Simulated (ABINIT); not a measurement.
Records of electronic-structure calculations.

```
CO2 (I-42d): zone-centre phonons
1.0
    -1.93535    1.93535    2.94828
     1.93535   -1.93535    2.94828
     1.93535    1.93535   -2.94828
C O
2 4
Direct
  0.75000 0.25000 0.50000
  0.00000 0.00000 0.00000
  0.70572 0.12500 0.08072
  0.04428 0.62500 0.91928
  0.37500 0.29428 0.41928
  0.87500 0.95572 0.58072
# method: DFT LDA, scalar-relativistic, plane waves, PseudoDojo norm-conserving pseudopotentials
# program: ABINIT 10.8.3
# settings of one run: cutoff 37 Ha, 8×8×8 k-mesh, nonlocal form spherical harmonics, fixed occupations, q point (0, 0, 0), field response on, tolvrs 1.00e-10
# notes: These are harmonic frequencies at zero temperature: anharmonic shifts and linewidths and thermal expansion are left out. The structure comes from a database and need not be the phase that is stable at ambient conditions.
# space group after relaxation: I-42d
# volume per atom: 7.36 Å³
# highest optical zone-centre mode (no LO-TO term): 1113 cm⁻¹
# lowest optical zone-centre mode: 354.1 cm⁻¹
# highest mode moved by the LO-TO term: 1283 cm⁻¹
# mean high-frequency dielectric constant: 3.19
# largest Born charge in size (third of the trace): 2.89 e
# mean static dielectric constant: 6.17
# imaginary optical modes at the zone centre (no q mesh in this session): none
```

Wall times in the study that this comes from, which may hold more runs than are used here (ABINIT, LDA, CO2, 6 atoms, cutoff 37 Ha), on shared hosts:

| run | k-mesh | hardware | runs | wall time |
| --- | --- | --- | --- | --- |
| single point | 6×6×6 | 16 MPI ranks of Arm Neoverse V2 | 1 | 7.8 s |
| relax cell and atoms | 6×6×6 | 8 MPI ranks of Arm Neoverse N1 | 1 | 2.7 min |
| single point | 8×8×8 | 8 MPI ranks of Arm Neoverse N1 | 1 | 45 s |
| non-self-consistent bands | 8×8×8 | 8 MPI ranks of Arm Neoverse N1 | 1 | 39 s |
| zone-centre linear response | 8×8×8 | 8 MPI ranks of Arm Neoverse N1 | 1 | 21 min |
| zone-centre analysis | 8×8×8 | 1 thread of Arm Neoverse N1 | 2 | 0.56 to 0.57 s each |

Each time is that of one step. Some steps read the files of earlier runs, which need not all be listed here.

[Host names and launcher messages were left out of these logs when they were recorded.]

[Logs are printed without paths, hosts, clocks, repeated set-up lines and the standing remarks that a program may print on its own settings, such as how far it seeks lower states.]

[Hosts, paths, dates, database ids (printed as entryN), source tags and the programs' standing remarks are cut or masked in the printed files.]
